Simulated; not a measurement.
Records of electronic-structure calculations.

```
Optical response of SrPd2N2 (model structure)
1.0
    -1.95626    1.95626    5.35499
     1.95626   -1.95626    5.35499
     1.95626    1.95626   -5.35499
Pd Sr N
2 1 2
Direct
  0.25000 0.75000 0.50000
  0.75000 0.25000 0.50000
  0.00000 0.00000 0.00000
  0.55606 0.55606 0.00000
  0.44394 0.44394 0.00000
# method: DFT, PBE, plane-wave PAW, default files, scalar-relativistic, independent-particle optical response without local fields (and 2 further levels or steps)
# program: unnamed code
# settings of one run: response mesh 12×12×12, line width 0.1 eV, carrier damping 0.05 eV, cutoff 420 eV, Fermi-Dirac occupations, smearing width 0.1 eV, geometry relaxed
# cost: 3 runs, 6.6 min in all on 2 threads of Arm Neoverse V2, shared host (the runs of this entry)
# notes: The structure was built from a prototype and need not be the compound’s stable phase. The program’s warnings: optics on partly filled bands. The Fermi-Dirac width of 0.1 eV acts as an electron temperature of 1200 K in the carriers’ term. In the base run ε includes the program’s bounded estimate of what the bands above those summed add. Along x the bare Drude plasma energy is 3.6 eV; Re ε first rises through zero at 1.76 eV, far lower, because interband transitions screen the carriers. Im ε is 10 there, so the loss peak at that energy is weak. The cell grew by 26 % in the relaxation, which can come from the guessed start or, where layers or molecules are weakly bound, from the missing dispersion term; a larger cell lowers ε.
# gap on the path: 0 eV
# main peak of the optical conductivity above 1 eV, first axis: 22.6 eV
# Drude plasma energy, first axis: 3.55 eV
```

[Logs are printed without paths, hosts, clocks, repeated set-up lines and the standing remarks that a program may print on its own settings, such as how far it seeks lower states.]

[Hosts, paths, dates, database ids (printed as entryN), source tags and the programs' standing remarks are cut or masked in the printed files.]
